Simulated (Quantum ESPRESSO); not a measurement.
# Near-edge structure at the N K edge of WN2 (R-3m), part 4 of 4

Aim: the near-edge shape at the N K edge of WN2 (R-3m), and what the core hole does to it.

Quantum ESPRESSO 7.5; X-ray absorption near-edge structure, plane-wave PAW PBE, one-electron final states by a Lanczos continued fraction.

So far. Step 8 (Spectrum with XCH, N atom 2): Main maxima below 24 eV (height): 2.4 eV (4.00), 4.2 eV (2.22), 13.4 eV (0.66), 17.2 eV (0.48), 19.4 eV (0.67) and 22.0 eV (0.44).  Step 8 (Spectrum with XCH, N atom 2): The total-energy difference is 405.70 eV. One term is added: -7.82 eV, since the hole is spin-paired here and a spin-polarised one costs that much less in the free atom (computed apart). The photon energy is then 397.88 eV. The functional leaves an error of a few eV in such absolute values.

### Step 12. Supercell with XCH, N atom 2

Level of this step: plane-wave PAW DFT, PBE, scalar-relativistic, self-consistent field (Quantum ESPRESSO).

This attempt departs from the first core-hole run: occupations to [fd, 0.1].

Input file scf.in:

```
&control
   calculation='scf', prefix='x', pseudo_dir='../pp', outdir='tmp', tprnfor=.true.
/
&system
   ibrav=0, nat=12, ntyp=3, nbnd=60
   ecutwfc=50, ecutrho=530
   occupations='smearing', smearing='fd', degauss=0.1
/
&electrons
   conv_thr=1.2e-07, electron_maxstep=120
   mixing_beta=0.5
/
ATOMIC_SPECIES
W 1.0 W.pbe-spn-kjpaw.UPF
N0 1.0 N.pbe-n-kjpaw-1sch.UPF
N 1.0 N.pbe-n-kjpaw.UPF
CELL_PARAMETERS angstrom
  5.78000000 0.00000000 0.00000000
  2.89000000 -5.00562683 0.00000000
  2.89000000 1.66854228 -5.46666667
ATOMIC_POSITIONS crystal
W    0.00000000 0.00000000 0.00000000
W    0.00000000 0.50000000 0.00000000
W    0.50000000 0.00000000 0.00000000
W    0.50000000 0.50000000 0.00000000
N0   0.64600000 0.17700000 0.53100000
N    0.64600000 0.67700000 0.53100000
N    0.14600000 0.17700000 0.53100000
N    0.14600000 0.67700000 0.53100000
N    0.35400000 0.82300000 0.46900000
N    0.35400000 0.32300000 0.46900000
N    0.85400000 0.82300000 0.46900000
N    0.85400000 0.32300000 0.46900000
K_POINTS automatic
6 6 6 0 0 0
```

Command:

```console
OMP_NUM_THREADS=1 mpirun --oversubscribe --bind-to none -np 4 pw.x -nk 4 -in scf.in > scf.out
```

The log of the run:

```text
     [... banner and references ...]
[banner, memory and clock lines left out]
using ibrav=0 with symmetry is DISCOURAGED, use correct ibrav instead

     G-vector sticks info

     bravais-lattice index     =            0
     lattice parameter (alat)  =      10.9226  a.u.
     unit-cell volume          =    1067.3467 (a.u.)^3
     number of atoms/cell      =           12
     number of atomic types    =            3
[...]
atom    1 type  1   force =     0.00000000    0.00000000    0.00467033
     atom    2 type  1   force =    -0.00203943   -0.00117747   -0.00294913
     atom    3 type  1   force =     0.00000000    0.00235493   -0.00294913
[...]
atom   11 type  3   force =     0.00000000    0.07660270    0.01935749
     atom   12 type  3   force =     0.06633988   -0.03830135    0.01935749

     Total force =     0.148459     Total SCF correction =     0.000556

     XML data file, charge density, pseudopotentials, collected wavefunctions
[key lines of the parts left out:]
!    total energy              =   -3272.92289893 Ry
the Fermi energy is    11.9747 ev
convergence has been achieved in  16 iterations
```

Wall time 2.3 min (4 MPI ranks of Intel Xeon Platinum 8488C (Sapphire Rapids), shared host); peak memory 0.39 GiB.

The run finished. A setting was moved off its sound value on purpose, so it serves as a test and not as the result.

The fault put into the input: the smearing is far too wide.

### Step 13. Spectrum with XCH, N atom 2

This attempt departs from the first core-hole run: occupations to [fd, 0.1].

Input file xspectra.in:

```
&input_xspectra
   calculation='xanes_dipole', edge='K'
   prefix='x', outdir='tmp', xiabs=2, xe0=11.9747
   xonly_plot=.false., x_save_file='xanes.sav'
   xniter=3000, xcheck_conv=20, xerror=0.005
   xcoordcrys=.false., xepsilon(1)=1, xepsilon(2)=0, xepsilon(3)=0
/
&plot
   xnepoint=413, xemin=-10, xemax=45, terminator=.true., cut_occ_states=.true.
   xgamma=0.4
/
&pseudos
   filecore='../N.wfc'
/
&cut_occ
   cut_desmooth=0.1, cut_stepl=0.05, cut_stepu=0.05, cut_ierror=1e-5
/
5 5 5 0 0 0
```

Command:

```console
OMP_NUM_THREADS=1 mpirun --oversubscribe --bind-to none -np 4 xspectra.x -nk 4 -in xspectra.in > xspectra.out
```

The log of the run:

```text
     [... banner and references ...]
Reading input_file

     calculation: xanes_dipole

     xepsilon  [cartesian coordinates]:   1.000000   0.000000   0.000000

     xonly_plot: FALSE
        => complete calculation: Lanczos + spectrum plot

     filecore (core-wavefunction file): ../N.wfc

     main plot parameters:
        cut_occ_states: TRUE
        gamma_mode:  constant
        -> using xgamma [eV]:  0.40
        xemin [eV]: -10.00
        xemax [eV]:  45.00
        xnepoint:  413
        xe0 [eV]:  11.974700 (energy zero read in input file)

[...]
Results of STEP 1 successfully written in x_save_file
     x_save_file name:
     ->  xanes.sav
     x_save_file version:  2

     ... End STEP 1 ...

     ... Begin STEP 2 ...

     The spectrum is calculated using the following parameters:
        xe0 [eV]:   11.9747
        the occupied states are elimintate from the spectrum
        xemin [eV]: -10.00
        xemax [eV]:  45.00
        xnepoint:  413
        constant broadening parameter [eV]:    0.400
        Core level energy [eV]:  -409.9
         (from electron binding energy of neutral atoms in X-ray data booklet)

     Cross-section successfully written in xanes.dat

     ... End STEP 2 ...

                                END JOB XSpectra
```

Wall time 3.5 min (4 MPI ranks); peak memory 0.3 GiB.

The run finished. A setting was moved off its sound value on purpose, so it serves as a test and not as the result.

The fault put into the input: the smearing is far too wide.

This run also has another mesh (5×5×5 against 7×7×7), so the 12 % r.m.s. difference can't be laid on the changed setting alone. The highest intensity below 16 eV goes from 2.4 eV (4.00) to 2.3 eV (4.09).

| E (eV) | first run | this run |
| --- | --- | --- |
| -2.0 | 0.14 | 0.15 |
| -0.5 | 0.55 | 0.65 |
| 1.0 | 2.46 | 2.54 |
| 2.5 | 3.98 | 3.94 |
| 4.0 | 2.20 | 2.32 |
| 5.5 | 1.23 | 1.18 |
| 7.0 | 0.40 | 0.37 |
| 8.5 | 0.36 | 0.37 |
| 10.0 | 0.27 | 0.27 |
| 11.5 | 0.26 | 0.29 |
| 13.0 | 0.63 | 0.68 |
| 14.5 | 0.50 | 0.47 |
| 16.0 | 0.32 | 0.32 |
| 17.5 | 0.43 | 0.40 |
| 19.0 | 0.56 | 0.61 |
| 20.5 | 0.36 | 0.36 |
| 22.0 | 0.44 | 0.43 |
| 23.5 | 0.41 | 0.40 |
| 25.0 | 0.34 | 0.34 |
| 26.5 | 0.35 | 0.36 |
| 28.0 | 0.46 | 0.47 |
| 29.5 | 0.58 | 0.55 |
| 31.0 | 0.50 | 0.50 |

### Step 14. What the core hole does

Both curves are counted from their own zero, so only the shift of weight within the empty states shows.

| E (eV) | no hole | XCH |
| --- | --- | --- |
| -2.0 | 0.10 | 0.14 |
| -1.0 | 0.21 | 0.30 |
| 0.0 | 0.97 | 1.39 |
| 1.0 | 1.76 | 2.46 |
| 2.0 | 1.71 | 3.42 |
| 3.0 | 2.15 | 3.17 |
| 4.0 | 2.57 | 2.20 |
| 5.0 | 2.62 | 1.41 |
| 6.0 | 2.59 | 0.98 |
| 7.0 | 0.81 | 0.40 |
| 8.0 | 0.54 | 0.38 |
| 9.0 | 0.41 | 0.32 |
| 10.0 | 0.31 | 0.27 |
| 11.0 | 0.28 | 0.25 |
| 12.0 | 0.34 | 0.35 |
| 13.0 | 0.62 | 0.63 |
| 14.0 | 0.63 | 0.58 |
| 15.0 | 0.44 | 0.41 |
| 16.0 | 0.29 | 0.32 |
| 17.0 | 0.36 | 0.46 |
| 18.0 | 0.33 | 0.35 |
| 19.0 | 0.48 | 0.56 |
| 20.0 | 0.48 | 0.46 |
| 21.0 | 0.34 | 0.37 |
| 22.0 | 0.40 | 0.44 |
| 23.0 | 0.42 | 0.43 |
| 24.0 | 0.33 | 0.34 |
| 25.0 | 0.30 | 0.34 |
| 26.0 | 0.32 | 0.35 |
| 27.0 | 0.31 | 0.37 |
| 28.0 | 0.38 | 0.46 |
| 29.0 | 0.45 | 0.55 |
| 30.0 | 0.47 | 0.56 |
| 31.0 | 0.42 | 0.50 |
| 32.0 | 0.46 | 0.51 |

With each curve scaled to its own mean, the area from −2 to 6 eV with the hole is 14.9 against 13.3, and the centre of weight from −1 to 20 eV moves by -0.7 eV (first and strongest maxima below 20 eV: 1.2 eV (1.77), 3.8 eV (2.60), 5.1 eV (2.65) and 5.8 eV (2.78) without the hole, 2.4 eV (4.00), 4.2 eV (2.22) and 19.4 eV (0.67) with it); the shape changes all the same, by 52 % r.m.s.

### Step 15. Runs not followed above

These runs aren't followed: redraws of a spectrum that repeat one shown, runs with a planted fault or a state judged unsound, or a program's part that gave no sound spectrum.

| program | step | status | elapsed |
| --- | --- | --- | --- |
| Quantum ESPRESSO | spectrum with XCH, other settings | converged | 3.4 min |

### Step 16. Results

| Quantity | Value |
| --- | --- |
| absorber and edge | N K, atom 2 of the ground-state input (counted from 1) |
| surroundings | 3 N at 1.70 Å (pyramidal, site symmetry 3m) |
| highest intensity below 16 eV | 2.4 eV above the zero, height 4.00 |
| photon energy of the zero, with the added terms | 397.9 eV (raw 405.7 eV; uncertain by a few eV) |

The N K edge of atom 2, with 3 N at 1.70 Å (pyramidal, site symmetry 3m), has its highest intensity of the first 16 eV at 2.4 eV above the zero, near 400 eV in photon energy (uncertain by a few eV), 4.0 times the mean level of the first 20 eV (Lorentzian half width 0.4 eV). With each curve scaled to its own mean, the area from −2 to 6 eV with the hole is 14.9 against 13.3, and the centre of weight from −1 to 20 eV moves by -0.7 eV (first and strongest maxima below 20 eV: 1.2 eV (1.77), 3.8 eV (2.60), 5.1 eV (2.65) and 5.8 eV (2.78) without the hole, 2.4 eV (4.00), 4.2 eV (2.22) and 19.4 eV (0.67) with it); the shape changes all the same, by 52 % r.m.s. At the N K edge of atom 2 polarisation matters most near 2.5 eV, where the curves differ by 4.6 on this scale. 2 further runs of this session are left out of this account as redundant. The holes are only 5.8 Å apart, so the shape is probably not converged with cell size; no larger cell was run here. The structure is a published determination, not relaxed.

[Banner, clock and machine lines of the logs are left out without a mark of their own.]

[Logs are printed without paths, hosts, clocks, repeated set-up lines and the standing remarks that a program may print on its own settings, such as how far it seeks lower states.]

[Hosts, paths, dates, database ids (printed as entryN), source tags and the programs' standing remarks are cut or masked in the printed files.]

[Lists of maxima count a maximum above −3 eV only where it reaches 4 % of the highest in the window and stands out from its surroundings by 2 % of it (1.5 % where it reaches 55 %); shoulders and weaker maxima are passed over, and of the rest the first, up to two pre-edge ones and the few strongest are named.]
